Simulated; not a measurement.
**Optical response of a layer of Te2Mo (model structure)**

A sheet has no bulk dielectric constant, so the results for Te2Mo (model structure) are given per area. The cell was made here by substitution or stacking, whether or not such a phase is known.

Main program and level: unnamed code; DFT, PBE, plane-wave PAW, default files, scalar-relativistic, independent-particle optical response without local fields.

**1. Set-up**

The cell holds 3 atoms: 2 Te and 1 Mo. Its edges and angles: a = 3.594 Å, b = 3.594 Å, c = 30.959 Å, α = 90.0°, β = 90.0°, γ = 120.0°. All Se replaced by Te in a single layer of MoSe2. Vacuum lies along c. The height across the vacuum is the one that the program set for its solve, not the one typed.

**2. Relaxation**

Spectra hang on bond lengths, so the cell is first brought to its minimum.

This step: DFT, PBE, plane-wave PAW, default files, scalar-relativistic, relaxation.

input.yaml

```yaml
crystal:
  lattice:
    - [3.59416559, 0.0, 0.0]
    - [-1.79708279, 3.1126387, 0.0]
    - [0.0, 0.0, 19.30763106]
  atoms:
    - { symbol: Te, position: [0.33333333, 0.66666667, 0.59269986] }
    - { symbol: Te, position: [0.33333333, 0.66666667, 0.40730014] }
    - { symbol: Mo, position: [0.0, 0.0, 0.50004769] }
  periodic: [true, true, false]
kpoints:
  mp_grid: { grid: [7, 7, 1] }
scf:
  occupations: { method: fermi_dirac, width: 0.05 }
hamiltonian:
  xc: pbe
  pseudopotentials: { kind: paw }
output:
  forces: true
  stress: true
relax:
  f_tol: 0.02
  max_steps: 50
  cell: {}
```

Command:

```sh
dft run input.yaml --threads 4 --pin off --max-ram 8192MiB --backend cpu --events-out ev --progress --plain --runs-dir out
```

Numbers of over 12 decimals in the logs are rounded to 6 here.

The program printed:

```text
Warning: crystal.periodic: the lattice vector that does not repeat stood 0.000° off the slab's normal, 19.308 Å along it as the deck builds it. The run solves the slab on a vector along the normal, 30.959 Å long, with every atom where it was (on the deck's vector they left 15.73 Å outside them, and the widest stretch free of ions among them is 1.79 Å). A fractional position that the run reports is one of the run's ce [...]
crystal.periodic: the lattice vector that does not repeat stood 0.000° off the slab's normal, 19.308 Å along it as the deck builds it. The run solves the slab on a vector along the normal, 30.959 Å long, with every atom where it was (on the deck's vector they left 15.73 Å outside them, and the widest stretch free of ions among them is 1.79 Å). A fractional position that the run reports is one of the run's cell, which [...]
Engine: dft, aarch64-unknown-linux-gnu
Pseudopotentials: kind: paw
Pseudopotential: Te, paw, valence charge 16, recommended cutoff 420 eV (normal), Te.paw
Pseudopotential: Mo, paw, valence charge 14, recommended cutoff 420 eV (normal), Mo.paw
Functional definition: PBE
  parameter kappa = 0.804
  parameter beta = 0.066725
  exchange = pbe_x(kappa = kappa, mu = beta*pi^2/3)
  correlation = pbe_c(beta = beta)
Crystal: 3 atoms, lattice volume = 346.352 Å³
Basis set: ecut = 420 eV, 6679 PW (Γ), exchange–correlation on 50×50×432 points (8 copies of the dense FFT grid, shifted against one another)
Bands: 28, of which v1, the nominal top of the filled ones, is band 23 counted from 1 (22 counted from 0)
Symmetry: 6 space group operations
Space group: P3m1 (ITA 156), of the structure as read, at distance tolerance 7.0e-5 Å
k-points: 8 of 49 (time reversal used)
Non-local potential: Te, projectors of the file, l = 0: 2, l = 1: 2, l = 2: 2, l = 3: 2
Non-local potential: Mo, projectors of the file, l = 0: 3, l = 1: 2, l = 2: 2, l = 3: 1
PAW form: soft (Blöchl's): semilocal exchange-correlation on the pseudo side does not see the compensation charge
PAW one-centre angular grid: Te, 590 points (default); XC on 64 Gauss nodes
PAW one-centre angular grid: Mo, 590 points (default); XC on 64 Gauss nodes
Initial density: superposition of atomic densities (neutral atoms: chi_scale 0, normalization atom), corrected by the library's trained network
Initial wavefunctions: pseudopotential atomic-orbital guess
Functional: x = pbe(κ = 0.804, μ = 0.219515), c = pbe(β = 0.066725)
SCF iter   1: F=—  HF=-18916.711333 eV  |F-HF|=—  |Δ(HF+E_count)|=         —  Δρ=2.18e-3  dr2=6.16e-3  ethr=1.77e-3  ⟨swp⟩=17.0  Hψ=1711  notcnv=0
preconditioner: auto → Resta (q_TF=auto, 1.949 Å⁻¹)  ε∞=2.4  [insulator: Δε(μ)=1.325 eV  Ē_g=7.096 eV  σ=0.050 eV  W_gap=1.00  n_scr=18 (ndim 8)  ℏωp=8.5 eV  f_vac=0.752  D(μ)=0.00/eV (n_scr^D=0)  ε∞_Penn≈2.4  vacuum switching on, ρ_ref=3.7e-3 e/Å³]
SCF iter   2: F=—  HF=-18916.718085 eV  |F-HF|=—  |Δ(HF+E_count)|=   6.75e-3  Δρ=1.18e-3  dr2=1.55e-3  ethr=1.34e-5  ⟨swp⟩=4.0  Hψ=638  notcnv=0  defer=2
SCF iter   3: F=—  HF=-18916.720616 eV  |F-HF|=—  |Δ(HF+E_count)|=   2.53e-3  Δρ=3.50e-4  dr2=1.45e-3  ethr=3.36e-6  ⟨swp⟩=4.0  Hψ=523  notcnv=0  defer=2
SCF iter   4: F=—  HF=-18916.720605 eV  |F-HF|=—  |Δ(HF+E_count)|=   1.15e-5  Δρ=2.94e-4  dr2=8.44e-4  ethr=3.16e-6  ⟨swp⟩=2.9  Hψ=323  notcnv=0  defer=2
SCF iter   5: F=—  HF=-18916.720527 eV  |F-HF|=—  |Δ(HF+E_count)|=   7.72e-5  Δρ=8.58e-5  dr2=5.88e-5  ethr=1.83e-6  ⟨swp⟩=2.1  Hψ=290  notcnv=0  defer=2
SCF iter   6: F=—  HF=-18916.720600 eV  |F-HF|=—  |Δ(HF+E_count)|=   7.29e-5  Δρ=1.64e-5  dr2=9.86e-6  ethr=1.28e-7  ⟨swp⟩=2.6  Hψ=338  notcnv=0  defer=2
SCF iter   7: F=—  HF=-18916.720600 eV  |F-HF|=—  |Δ(HF+E_count)|=   2.58e-7  Δρ=7.85e-6  dr2=1.06e-6  ethr=2.14e-8  ⟨swp⟩=3.0  Hψ=337  notcnv=0  defer=2
SCF iter   8: F=-18916.720600 eV  HF=-18916.720600 eV  |F-HF|=9.39e-9  |Δ(HF+E_count)|=   2.30e-7  Δρ=2.57e-6  dr2=5.33e-8  ethr=2.17e-10  ⟨swp⟩=5.9  Hψ=1147  notcnv=0
SCF 1 converged in 8 iterations: F = -18916.720600 eV  dr2 = 5.33e-8
  greatest PAW one-centre occupation: 0.998 electrons in one spin orbital (limit 2), on the Mo atom at site 2 (counted from 0), in its partial waves of l = 0
relax step   1: F+E_penalty+E_count = -18916.72060024 eV  Δ(F+E_penalty+E_count) = +0.000e0 eV  max|allowed force component| = 6.000e-2 eV/Å  Δτ_max = 0.0000 Å  P = -0.979 N/m  Ω = 346.352 Å³  fix = [c, alpha, beta]  reactions: c -0.000 N/m  (8 SCF iters, dr2 threshold 1.00e-7 eV, accepted)
Crystal: 3 atoms, lattice volume = 336.804 Å³
Basis set: ecut = 420 eV, 6517 PW (Γ), exchange–correlation on 50×50×432 points (8 copies of the dense FFT grid, shifted against one another)
Initial density: handed on by an earlier stage of this run
Initial wavefunctions: those handed on with the density
iter 1 solved again at ethr=1.46e-5 eV; its pass at ethr=3.10e-3 eV (dr2=6.73e-3 eV) is discarded
SCF iter   1: F=—  HF=-18916.726264 eV  |F-HF|=—  |Δ(HF+E_count)|=         —  Δρ=1.21e-3  dr2=7.01e-3  ethr=1.46e-5  ⟨swp⟩=3.0  Hψ=1832  notcnv=0
preconditioner: auto → Resta (q_TF=auto, 1.958 Å⁻¹)  ε∞=2.4  [insulator: Δε(μ)=1.426 eV  Ē_g=7.142 eV  σ=0.050 eV  W_gap=1.00  n_scr=18 (ndim 8)  ℏωp=8.6 eV  f_vac=0.746  D(μ)=0.00/eV (n_scr^D=0)  ε∞_Penn≈2.4  vacuum switching on, ρ_ref=3.7e-3 e/Å³]
SCF iter   2: F=—  HF=-18916.724612 eV  |F-HF|=—  |Δ(HF+E_count)|=   1.65e-3  Δρ=5.58e-4  dr2=8.26e-4  ethr=1.46e-5  ⟨swp⟩=3.8  Hψ=447  notcnv=0
SCF iter   3: F=—  HF=-18916.724653 eV  |F-HF|=—  |Δ(HF+E_count)|=   4.09e-5  Δρ=2.65e-4  dr2=1.58e-3  ethr=1.80e-6  ⟨swp⟩=3.1  Hψ=330  notcnv=0
SCF iter   4: F=—  HF=-18916.724575 eV  |F-HF|=—  |Δ(HF+E_count)|=   7.72e-5  Δρ=1.67e-4  dr2=5.55e-4  ethr=1.80e-6  ⟨swp⟩=2.6  Hψ=317  notcnv=0
SCF iter   5: F=—  HF=-18916.724543 eV  |F-HF|=—  |Δ(HF+E_count)|=   3.28e-5  Δρ=6.91e-5  dr2=6.53e-5  ethr=1.21e-6  ⟨swp⟩=2.0  Hψ=294  notcnv=0
SCF iter   6: F=—  HF=-18916.724624 eV  |F-HF|=—  |Δ(HF+E_count)|=   8.14e-5  Δρ=3.43e-5  dr2=1.69e-5  ethr=1.42e-7  ⟨swp⟩=2.6  Hψ=294  notcnv=0
SCF iter   7: F=—  HF=-18916.724623 eV  |F-HF|=—  |Δ(HF+E_count)|=   1.25e-6  Δρ=7.98e-6  dr2=4.22e-7  ethr=3.67e-8  ⟨swp⟩=2.4  Hψ=297  notcnv=0
SCF iter   8: F=-18916.724623 eV  HF=-18916.724623 eV  |F-HF|=4.65e-8  |Δ(HF+E_count)|=   7.24e-8  Δρ=2.24e-6  dr2=7.09e-8  ethr=6.52e-10  ⟨swp⟩=7.1  Hψ=1000  notcnv=0
SCF 2 converged in 8 iterations: F = -18916.724623 eV  dr2 = 7.09e-8
relax step   2: F+E_penalty+E_count = -18916.72462284 eV  Δ(F+E_penalty+E_count) = -4.023e-3 eV  max|allowed force component| = 2.477e-1 eV/Å  Δτ_max = 0.0408 Å  P = -0.137 N/m  Ω = 336.804 Å³  energy of the carried Pulay correction = +3.957e-4 eV  fix = [c, alpha, beta]  reactions: c -0.000 N/m  (8 SCF iters, dr2 threshold 3.00e-7 eV, accepted)
Crystal: 3 atoms, lattice volume = 338.654 Å³
Basis set: ecut = 420 eV, 6541 PW (Γ), exchange–correlation on 50×50×432 points (8 copies of the dense FFT grid, shifted against one another)
iter 1 solved again at ethr=5.31e-6 eV; its pass at ethr=3.10e-3 eV (dr2=2.44e-3 eV) is discarded
SCF iter   1: F=—  HF=-18916.729691 eV  |F-HF|=—  |Δ(HF+E_count)|=         —  Δρ=7.33e-4  dr2=2.43e-3  ethr=5.31e-6  ⟨swp⟩=4.0  Hψ=1673  notcnv=0
preconditioner: auto → Resta (q_TF=auto, 1.956 Å⁻¹)  ε∞=2.4  [insulator: Δε(μ)=1.385 eV  Ē_g=7.156 eV  σ=0.050 eV  W_gap=1.00  n_scr=18 (ndim 8)  ℏωp=8.6 eV  f_vac=0.749  D(μ)=0.00/eV (n_scr^D=0)  ε∞_Penn≈2.4  vacuum switching on, ρ_ref=3.7e-3 e/Å³]
SCF iter   2: F=—  HF=-18916.729630 eV  |F-HF|=—  |Δ(HF+E_count)|=   6.04e-5  Δρ=5.83e-4  dr2=3.52e-3  ethr=5.29e-6  ⟨swp⟩=2.5  Hψ=306  notcnv=0
SCF iter   3: F=—  HF=-18916.729298 eV  |F-HF|=—  |Δ(HF+E_count)|=   3.32e-4  Δρ=2.99e-4  dr2=3.98e-4  ethr=5.29e-6  ⟨swp⟩=3.0  Hψ=295  notcnv=0
SCF iter   4: F=—  HF=-18916.729256 eV  |F-HF|=—  |Δ(HF+E_count)|=   4.21e-5  Δρ=1.04e-4  dr2=2.97e-5  ethr=8.65e-7  ⟨swp⟩=2.4  Hψ=302  notcnv=0
SCF iter   5: F=—  HF=-18916.729332 eV  |F-HF|=—  |Δ(HF+E_count)|=   7.58e-5  Δρ=3.10e-5  dr2=4.36e-5  ethr=6.45e-8  ⟨swp⟩=3.4  Hψ=354  notcnv=0
SCF iter   6: F=—  HF=-18916.729329 eV  |F-HF|=—  |Δ(HF+E_count)|=   3.06e-6  Δρ=1.04e-5  dr2=4.96e-7  ethr=6.45e-8  ⟨swp⟩=2.8  Hψ=292  notcnv=0
SCF iter   7: F=-18916.729329 eV  HF=-18916.729329 eV  |F-HF|=2.29e-8  |Δ(HF+E_count)|=   4.54e-8  Δρ=3.28e-6  dr2=7.01e-8  ethr=6.52e-10  ⟨swp⟩=7.2  Hψ=1016  notcnv=0
SCF 3 converged in 7 iterations: F = -18916.729329 eV  dr2 = 7.01e-8
relax step   3: F+E_penalty+E_count = -18916.72932869 eV  Δ(F+E_penalty+E_count) = -4.706e-3 eV  max|allowed force component| = 1.458e-2 eV/Å  Δτ_max = 0.0229 Å  P = +0.056 N/m  Ω = 338.654 Å³  energy of the carried Pulay correction = +3.181e-4 eV  fix = [c, alpha, beta]  reactions: c +0.000 N/m  (7 SCF iters, dr2 threshold 3.00e-7 eV, accepted)
[...]
relax step   4: F+E_penalty+E_count = -18916.72934050 eV  Δ(F+E_penalty+E_count) = -1.182e-5 eV  max|allowed force component| = 1.258e-3 eV/Å  Δτ_max = 0.0007 Å  P = +0.007 N/m  Ω = 338.817 Å³  energy of the carried Pulay correction = +3.113e-4 eV  fix = [c, alpha, beta]  reactions: c +0.000 N/m  (6 SCF iters, dr2 threshold 4.21e-9 eV, accepted)
Basis set: ecut = 420 eV, 6541 PW (Γ), exchange–correlation on 48×48×432 points (8 copies of the dense FFT grid, shifted against one another)
Initial wavefunctions: pseudopotential atomic-orbital guess (no wavefunctions were taken with the density)
iter 1 solved again at ethr=1.36e-7 eV; its pass at ethr=3.10e-3 eV (dr2=6.27e-5 eV) is discarded
SCF iter   1: F=—  HF=-18916.728942 eV  |F-HF|=—  |Δ(HF+E_count)|=         —  Δρ=1.36e-5  dr2=8.83e-8  ethr=1.36e-7  ⟨swp⟩=6.5  Hψ=2660  notcnv=0
SCF iter   2: F=—  HF=-18916.729028 eV  |F-HF|=—  |Δ(HF+E_count)|=   8.64e-5  Δρ=6.74e-6  dr2=2.79e-8  ethr=1.92e-10  ⟨swp⟩=4.8  Hψ=650  notcnv=0
SCF iter   3: F=—  HF=-18916.729028 eV  |F-HF|=—  |Δ(HF+E_count)|=   4.57e-8  Δρ=3.11e-6  dr2=1.38e-7  ethr=6.07e-11  ⟨swp⟩=3.0  Hψ=453  notcnv=0  recentre
SCF iter   4: F=—  HF=-18916.729028 eV  |F-HF|=—  |Δ(HF+E_count)|=   1.26e-8  Δρ=1.13e-6  dr2=1.68e-9  ethr=6.07e-11  ⟨swp⟩=3.1  Hψ=339  notcnv=0
SCF iter   5: F=—  HF=-18916.729028 eV  |F-HF|=—  |Δ(HF+E_count)|=  9.50e-10  Δρ=2.45e-7  dr2=1.06e-9  ethr=3.65e-12  ⟨swp⟩=4.1  Hψ=539  notcnv=0
SCF iter   6: F=—  HF=-18916.729028 eV  |F-HF|=—  |Δ(HF+E_count)|=  6.55e-11  Δρ=1.35e-7  dr2=8.80e-11  ethr=2.30e-12  ⟨swp⟩=2.2  Hψ=256  notcnv=0
SCF iter   7: F=-18916.729028 eV  HF=-18916.729028 eV  |F-HF|=2.55e-11  |Δ(HF+E_count)|=  7.28e-12  Δρ=4.44e-8  dr2=4.15e-12  ethr=1.00e-12  ⟨swp⟩=9.4  Hψ=1464  notcnv=0
SCF 5 converged in 7 iterations: F = -18916.729028 eV  dr2 = 4.15e-12
relax step   5: F+E_penalty+E_count = -18916.72902803 eV  Δ(F+E_penalty+E_count) = +3.125e-4 eV  max|allowed force component| = 1.252e-3 eV/Å  Δτ_max = 0.0000 Å  P = +0.007 N/m  Ω = 338.817 Å³  fix = [c, alpha, beta]  reactions: c +0.000 N/m  stress off target by 7.35e-3 N/m on what of the cell is left free  SCF on the basis re-selected at this cell (its energy is not comparable with the rows above)  (7 SCF iters)
basis re-selected at this cell: Δ(F+E_penalty+E_count) = +3.125e-4 eV, ΔP = +0.001 N/m vs the last step (what re-selecting the basis moved, of the pressure what is left beyond the Pulay correction that the steps carried, after the strain that the cell walked since its last selection, with what the two solves' SCF thresholds leave and, on support functions, any second-order correction that the steps lacked; it is no measure of the basis error at this ecutwfc). The dense FFT grid was sized anew with the basis: this SCF ran on 24×24×216 points, the steps before it on 25×25×216, so part of this shift can come from that change (see relax.cell in the input reference). [rest of the remark cut]
SCF converged after 7 iterations
Free energy (F): -18916.729028 eV
Harris-Foulkes:  -18916.729028 eV  (|F-HF|=2.55e-11)
Internal energy: -18916.729028 eV  (E = F + TS)
E sigma→0 (E₀):  -18916.729028 eV
Entropy (-TS):   -0.000000 eV (-0.000 meV/atom)
Fermi energy:    -4.319060 eV
--- Per-component energies (eV) ---
  E_band       = -1360.386319
  E_kinetic    = 802.732593
  E_local      = -106591.329925  (includes V_loc(G=0)·N_el)
  E_nonlocal   = -476.426753
  E_hartree    = 53123.489233
  E_xc         = -431.955600
  E_vxc        = -437.159020  (∫ρ·V_xc dr)
  E_paw        = -12526.920504  (= ΣΔE_a)
  E_vpaw       = -905.181280  (= ΣTr[D̂ρ^β])
  E_aug_tail   = -0.000321  (compensation charges beyond the density's cutoff)
  E_ewald      = 47183.682249
  E_smearing   = -0.000000  (= −TS)
  E_closure    = -0.000000  (closes the sum)
  Σ components = -18916.729028   (vs F -18916.729028, Δ=0.00e0)
--- Forces (eV/Å), atoms counted from 1 ---
  atom   1  Te    -0.00000000    -0.00000000    -0.00025712
  atom   2  Te    -0.00000000    -0.00000000    -0.00099545
  atom   3  Mo     0.00000000     0.00000000     0.00125232
  max |Σ_I F_I| component: 2.49e-7 eV/Å
--- 2D stress c σ (N/m, compression-positive) ---
        0.007352       0.000000      -0.000000
        0.000000       0.007352      -0.000000
       -0.000000      -0.000000       0.000000
  P = ½ c Tr σ = 0.0074 N/m
--- Relaxed structure (4 steps of the walk, 4 accepted, 1 SCFs on fresh bases) ---
  F+E_penalty+E_count = -18916.72902803 eV   max|allowed force component| = 1.252e-3 eV/Å   (the final SCF, on the basis selected at the relaxed cell)
  cell:  # Å, volume = 338.8169 Å³
    - [3.554855, -2.855178281669757e-9, 0]
    - [-1.777428, 3.078595, 0]
    - [0, 0, 30.959259]
  atoms:
    - { symbol: Te, position: [0.333333, 0.666667, 0.370231] }
    - { symbol: Te, position: [0.333333, 0.666667, 0.253436] }
    - { symbol: Mo, position: [3.7025834042549356e-17, 4.52245736084286e-17, 0.311832] }
```

The job ended after 8.2 s (4 threads of Arm Neoverse V2, shared host; peak memory 0.61 GiB; 29 s of CPU time).

With the open boundary the program solves in a cell lengthened to 31.0 Å along the normal; volumes below are of that cell.

Step by step:

```csv
step,energy less that of the first step (eV),largest force component (eV/Å),volume (Å³)
1,0.0000,0.0600,346.35
2,-0.0040,0.2477,336.80
3,-0.0087,0.0146,338.65
4,-0.0087,0.0013,338.82
5*,-0.0084,0.0013,338.82
```

Relaxation steps marked * repeat the geometry before them on a plane-wave basis chosen anew for their cell, so energy and pressure can jump there.

Forces are held to the 6 operations that the run works with; a distortion that breaks them can't arise in this run.

```
cell as run  before  after  change
      a (Å)   3.594  3.555  -1.1 %
      b (Å)   3.594  3.555  -1.1 %
```

The atoms that moved most (Å, along periodic axes as changes of fractional coordinates times the final cell, across vacuum about the mean position):

```
atom     dx     dy      dz  length
 Te1  0.000  0.000   0.018   0.018
 Te2  0.000  0.000  -0.018   0.018
```

The relaxed structure:

```cif
data_structure
_symmetry_space_group_name_H-M 'P 1'
_symmetry_Int_Tables_number 1
_cell_length_a 3.5549
_cell_length_b 3.5549
_cell_length_c 30.9593
_cell_angle_alpha 90.000
_cell_angle_beta 90.000
_cell_angle_gamma 120.000
_cell_volume 338.82
loop_
_atom_site_label
_atom_site_type_symbol
_atom_site_fract_x
_atom_site_fract_y
_atom_site_fract_z
_atom_site_occupancy
Te1 Te 0.33333 0.66667 0.37023 1
Te2 Te 0.33333 0.66667 0.25344 1
Mo3 Mo 0.00000 0.00000 0.31183 1
```

The relaxation ends with a largest force component of 0.0013 eV/Å.

[end of part 1 of 2]

[Logs are printed without paths, hosts, clocks, repeated set-up lines and the standing remarks that a program may print on its own settings, such as how far it seeks lower states.]

[Hosts, paths, dates, database ids (printed as entryN), source tags and the programs' standing remarks are cut or masked in the printed files.]
